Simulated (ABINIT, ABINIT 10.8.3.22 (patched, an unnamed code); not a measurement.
**LiHF2 (C2/m): G0W0 with ABINIT, start to end**

How does a plane-wave GW calculation on LiHF2 (C2/m) run from the first input to the gap?

Program: ABINIT 10.8.3.22 (patched build). Level of theory: PBEsol and many-body steps on it, plane waves. Results are calculated unless marked as measured.

## (1) The structure

Symmetry: C2/m, No. 12, monoclinic system. The conventional cell has a = 5.095 Å, b = 3.070 Å, c = 4.903 Å, α = 90.00°, β = 121.02°, γ = 90.00°. Nearest to Li lie 6 F at 2.00 to 2.04 Å. Nearest to H lie 2 F at 1.14 Å. Nearest to F lie 1 H at 1.14 Å and 3 Li at 2.00 to 2.04 Å. Farther neighbours and most contacts between anions are not listed.

The cell and positions are those that the Materials Project relaxed with its own functionals (PBE, PBE+U or r2SCAN), kept fixed.

## (2) Ground state

This step: ABINIT 10.8.3.22 (patched build); DFT, PBEsol, plane waves, norm-conserving pseudopotentials.

The ground-state density comes first.

Contents of run.abi:

```
acell 3*1.0 Angstrom
rprim 
  2.547496000000 -1.534899000000 0.000000000000
  2.547496000000 1.534899000000 0.000000000000
  -2.526944000000 -0.000000000000 4.201520000000
ntypat 3
znucl 3 1 9
natom 4
typat 1 2 3 3
xred 
  0.000000000000 0.000000000000 0.000000000000
  0.000000000000 0.000000000000 0.500000000000
  0.209803000000 0.209803000000 0.750702000000
  0.790197000000 0.790197000000 0.249298000000
pp_dirpath "pseudos"
pseudos "Li.upf, H.upf, F.upf"
ecut 36
ngkpt 8 8 6
nshiftk 1
shiftk 0 0 0
kptopt 1
chksymbreak 0
nband 15
occopt 1
tolvrs 1e-10
nstep 60
prtwf 0
optforces 0
optstress 0
indata_prefix "in"
outdata_prefix "out"
tmpdata_prefix "tmp"
```

Launch:

```console
> abinit run.abi > log
```

Numbers of over 12 decimals in the logs are rounded to 6 here.

The program printed:

```text
.Version 10.8.3.22 of ABINIT. v10.8.2 released Aug 2026.

 Symmetries : space group C2/m (# 12); Bravais mC (1-face-center monocl.)
================================================================================
 Values of the parameters that define the memory need of the present run
     intxc =       0    ionmov =       0      iscf =       7    lmnmax =       5
     lnmax =       5     mgfft =      54  mpssoang =       3    mqgrid =    3001
     natom =       4  nloc_mem =       1    nspden =       1   nspinor =       1
    nsppol =       1      nsym =       4    n1xccc =    2501    ntypat =       3
    occopt =       1   xclevel =       2
-    mband =          15        mffmem =           1         mkmem =         114
       mpw =        2308          nfft =       55296          nkpt =         114
================================================================================
  Rough estimation (10% accuracy) of disk space for files :
================================================================================

--------------------------------------------------------------------------------
------------- Echo of variables that govern the present computation ------------
--------------------------------------------------------------------------------
 -outvars: echo values of preprocessed input variables --------
            acell      1.8897261259E+00  1.8897261259E+00  1.8897261259E+00 Bohr

      chksymbreak           0
             ecut      3.60000000E+01 Hartree
-          fftalg         112

              ixc     -116133
              kpt      0.00000000E+00  0.00000000E+00  0.00000000E+00
                       1.25000000E-01  0.00000000E+00  0.00000000E+00
                       2.50000000E-01  0.00000000E+00  0.00000000E+00
                       3.75000000E-01  0.00000000E+00  0.00000000E+00
                       5.00000000E-01  0.00000000E+00  0.00000000E+00
                       1.25000000E-01  1.25000000E-01  0.00000000E+00
                       2.50000000E-01  1.25000000E-01  0.00000000E+00
                       3.75000000E-01  1.25000000E-01  0.00000000E+00
                       5.00000000E-01  1.25000000E-01  0.00000000E+00
   [... 39 further rows ...]
                      -3.75000000E-01  5.00000000E-01  1.66666667E-01
                      -2.50000000E-01  5.00000000E-01  1.66666667E-01
                       outvar_i_n : Printing only first  50 k-points.
         kptrlatt        8    0    0      0    8    0      0    0    6
          kptrlen      4.49628416E+01
P           mkmem         114
            natom           4
            nband          15
            ngfft          32      32      54
             nkpt         114
            nstep          60
             nsym           4
           ntypat           3
              occ      2.000000  2.000000  2.000000  2.000000  2.000000  2.000000
                       2.000000  2.000000  2.000000  0.000000  0.000000  0.000000
[...]
optforces           0
        optstress           0
            prtwf           0
            rprim      2.5474960000E+00 -1.5348990000E+00  0.0000000000E+00
[...]
spgroup          12

           tolvrs      1.00000000E-10

             xred      0.0000000000E+00  0.0000000000E+00  0.0000000000E+00
[...]
znucl        3.00000    1.00000    9.00000

================================================================================

 chkinp: Checking input parameters for consistency.

================================================================================
== DATASET  1 ==================================================================
-   mpi_nproc: 1, omp_nthreads: -1 (-1 if OMP is not activated)

--- !DatasetInfo
iteration_state: {dtset: 1, }
dimensions: {natom: 4, nkpt: 114, mband: 15, nsppol: 1, nspinor: 1, nspden: 1, mpw: 2308, }
cutoff_energies: {ecut:  36.0, pawecutdg:  -1.0, }
electrons: {nelect:   1.80000000E+01, charge:   0.00000000E+00, occopt:   1.00000000E+00, tsmear:   1.00000000E-02, }

 Real(R)+Recip(G) space primitive vectors, cartesian coordinates (Bohr,Bohr^-1):
 R(1)=  4.8140697 -2.9005387  0.0000000  G(1)=  0.1038622 -0.1723818  0.0624664
 R(2)=  4.8140697  2.9005387  0.0000000  G(2)=  0.1038622  0.1723818  0.0624664
 R(3)= -4.7752321  0.0000000  7.9397221  G(3)=  0.0000000  0.0000000  0.1259490
 Unit cell volume ucvol=  2.2173096E+02 bohr^3
 Angles (23,13,12)=  1.16197186E+02  1.16197186E+02  6.21390048E+01 degrees

 getcut: wavevector=  0.0000  0.0000  0.0000  ngfft=  32  32  54
         ecut(hartree)=     36.000   => boxcut(ratio)=   2.10945

--- Pseudopotential description ------------------------------------------------
- Li Generated using ONCVPSP code by D. R. Hamann
-  3.00000   3.00000  180301                  znucl, zion, pspdat
12 -116133 1 -1 1944                          pspcod,pspxc,lmax,lloc,mmax
     nproj     2     2     0
  pspatm : epsatm=    2.60875052
         --- l  ekb(1:nproj) -->
[...]
pspatm: atomic psp has been read  and splines computed

- H Generated using ONCVPSP code by D. R. Hamann
-  1.00000   1.00000  180301                  znucl, zion, pspdat
12 -116133 1 -1 1180                          pspcod,pspxc,lmax,lloc,mmax
     nproj     2     1     0
  pspatm : epsatm=    0.35585368
         --- l  ekb(1:nproj) -->
[...]
1   -0.494138
 pspatm: atomic psp has been read  and splines computed

- F Generated using ONCVPSP code by D. R. Hamann
-  9.00000   7.00000  180301                  znucl, zion, pspdat
12 -116133 2 -1 832                           pspcod,pspxc,lmax,lloc,mmax
     nproj     2     2     1
  pspatm : epsatm=    4.89824381
         --- l  ekb(1:nproj) -->
[...]
2   -2.394754
 pspatm: atomic psp has been read  and splines computed

   2.29699653E+02                                ecore*ucvol(ha*bohr**3)
--------------------------------------------------------------------------------

_setup2: Arith. and geom. avg. npw (full set) are    2287.674    2287.660

================================================================================

--- !BeginCycle
iteration_state: {dtset: 1, }
solver: {iscf: 7, nstep: 60, nline: 4, wfoptalg: 0, }
tolerances: {tolvrs: 1.00E-10, }

     iter   Etot(hartree)      deltaE(h)  residm     vres2
 ETOT  1  -56.940342697907    -5.694E+01 7.718E-02 1.915E+02
 ETOT  2  -56.975742208849    -3.540E-02 2.588E-02 1.155E+02
 ETOT  3  -57.019963647221    -4.422E-02 3.500E-03 2.977E+00
 ETOT  4  -57.020605962094    -6.423E-04 9.599E-04 1.286E-01
 ETOT  5  -57.020611170243    -5.208E-06 1.125E-04 6.626E-03
 ETOT  6  -57.020611460290    -2.900E-07 2.089E-04 2.325E-04
 ETOT  7  -57.020611475962    -1.567E-08 2.552E-05 6.574E-06
 ETOT  8  -57.020611476808    -8.456E-10 4.575E-05 1.192E-07
 ETOT  9  -57.020611476812    -3.901E-12 5.097E-06 4.513E-09
 ETOT 10  -57.020611476812    -6.679E-13 9.322E-06 4.072E-11

 At SCF step   10       vres2   =  4.07E-11 < tolvrs=  1.00E-10 =>converged.

--- !ResultsGS
iteration_state: {dtset: 1, }
comment   : Summary of ground state results
lattice_vectors:
- [  4.8140697,  -2.9005387,   0.0000000, ]
- [  4.8140697,   2.9005387,   0.0000000, ]
- [ -4.7752321,  -0.0000000,   7.9397221, ]
lattice_lengths: [   5.62036,    5.62036,    9.26510, ]
lattice_angles: [116.197, 116.197,  62.139, ] # degrees, (23, 13, 12)
lattice_volume:   2.2173096E+02
convergence: {deltae: -6.679E-13, res2:  4.072E-11, residm:  9.322E-06, diffor:  0.000E+00, }
etotal    :  -5.70206115E+01
entropy   :   0.00000000E+00
fermie    :  -9.54477673E-02
cartesian_stress_tensor: null
pressure_GPa: null
xred      :
- [  0.0000E+00,   0.0000E+00,   0.0000E+00, Li]
- [ -1.8873E-18,  -1.8873E-18,   5.0000E-01,  H]
- [  2.0980E-01,   2.0980E-01,   7.5070E-01,  F]
- [  7.9020E-01,   7.9020E-01,   2.4930E-01,  F]
cartesian_forces: null
force_length_stats: {min: null, max: null, mean: null, }

 Integrated electronic density in atomic spheres:
 ------------------------------------------------
 Atom  Sphere_radius  Integrated_density
[...]
4        2.00000          7.13882862
================================================================================

 ----iterations are completed or convergence reached----

 Mean square residual over all n,k,spin=   58.081E-10; max=  93.220E-07
 reduced coordinates (array xred) for    4 atoms
       0.000000000000      0.000000000000      0.000000000000
      -0.000000000000     -0.000000000000      0.500000000000
       0.209803000000      0.209803000000      0.750702000000
       0.790197000000      0.790197000000      0.249298000000
 rms dE/dt=  0.0000E+00; max dE/dt=  0.0000E+00; dE/dt below (all hartree)
    1       0.000000000000      0.000000000000      0.000000000000
    2       0.000000000000      0.000000000000      0.000000000000
    3       0.000000000000      0.000000000000      0.000000000000
    4       0.000000000000      0.000000000000      0.000000000000

 cartesian coordinates (angstrom) at end:
    1      0.000000     0.000000     0.000000
    2     -1.263472    -0.000000     2.100760
    3     -0.828037    -0.000000     3.154089
    4      3.396085     0.000000     1.047431
 length scales=  1.889726125908  1.889726125908  1.889726125908 bohr
              =  1.000000000000  1.000000000000  1.000000000000 angstroms
 prteigrs : about to open file out_EIG
 Fermi (or HOMO) energy (hartree) =  -0.09545   Average Vxc (hartree)=  -0.34672
 Eigenvalues (hartree) for nkpt= 114  k points:
 kpt#   1, nband= 15, wtk=  0.00260, kpt=  0.0000  0.0000  0.0000 (reduced coord)
  -1.56146   -0.85973   -0.80305   -0.29430   -0.10859   -0.10728   -0.10442   -0.10324
  -0.10010    0.21342    0.37287    0.55164    0.60248    0.60363    0.63679
 prteigrs : prtvol=0 or 1, do not print more k-points.

--- !EnergyTerms
iteration_state     : {dtset: 1, }
comment             : Components of total free energy in Hartree
kinetic             :  3.81129825162846E+01
hartree             :  1.73052788317703E+01
xc                  : -1.28922123458202E+01
Ewald energy        : -3.45370259623522E+01
psp_core            :  1.03593854325274E+00
local_psp           : -5.61734467060139E+01
non_local_psp       : -9.87212635393371E+00
total_energy        : -5.70206114768124E+01
total_energy_eV     : -1.55160988287756E+03
band_energy         : -8.27201961937182E+00

== END DATASET(S) ==============================================================
================================================================================

 -outvars: echo values of variables after computation  --------
           etotal     -5.7020611477E+01
            nband          15
             nkpt         114
          spgroup          12
 [... the other variables as echoed above ...]

 Calculation completed.
```

Run time: 3.9 min. Hardware: 1 MPI rank of Arm Neoverse N1, shared host; peak memory 0.12 GiB.

Numbers from this step:

```yaml
total_energy: -1551.6099 eV
gap: 8.405 eV
k_of_the_valence_top: 0.125, 0.125, 0.3333
k_of_the_conduction_bottom: 0, 0, 0
least_direct_gap: 8.531 eV
```

The gap is indirect, with the least direct gap 0.13 eV higher.

[end of part 1 of 3]

[Paths, hosts, dates, memory and timing lines, banners, echoed tables and standing remarks are left out of the program output.]

[Logs are printed without paths, hosts, clocks, repeated set-up lines and the standing remarks that a program may print on its own settings, such as how far it seeks lower states.]

[Runs of the session that timed out or met a known fault of the program may be left out.]

[Hosts, paths, dates, database ids (printed as entryN), source tags and the programs' standing remarks are cut or masked in the printed files.]

[G0W0 gaps are taken among the corrected bands and points alone; a level outside them can change the order at an edge.]

[Where the unnamed code stands beside ABINIT at settings called matched, ABINIT's density can come from a denser mesh and the files from another edition; pairs whose starting gaps differed by over 0.03 eV were left out, so agreement reads better than it is.]
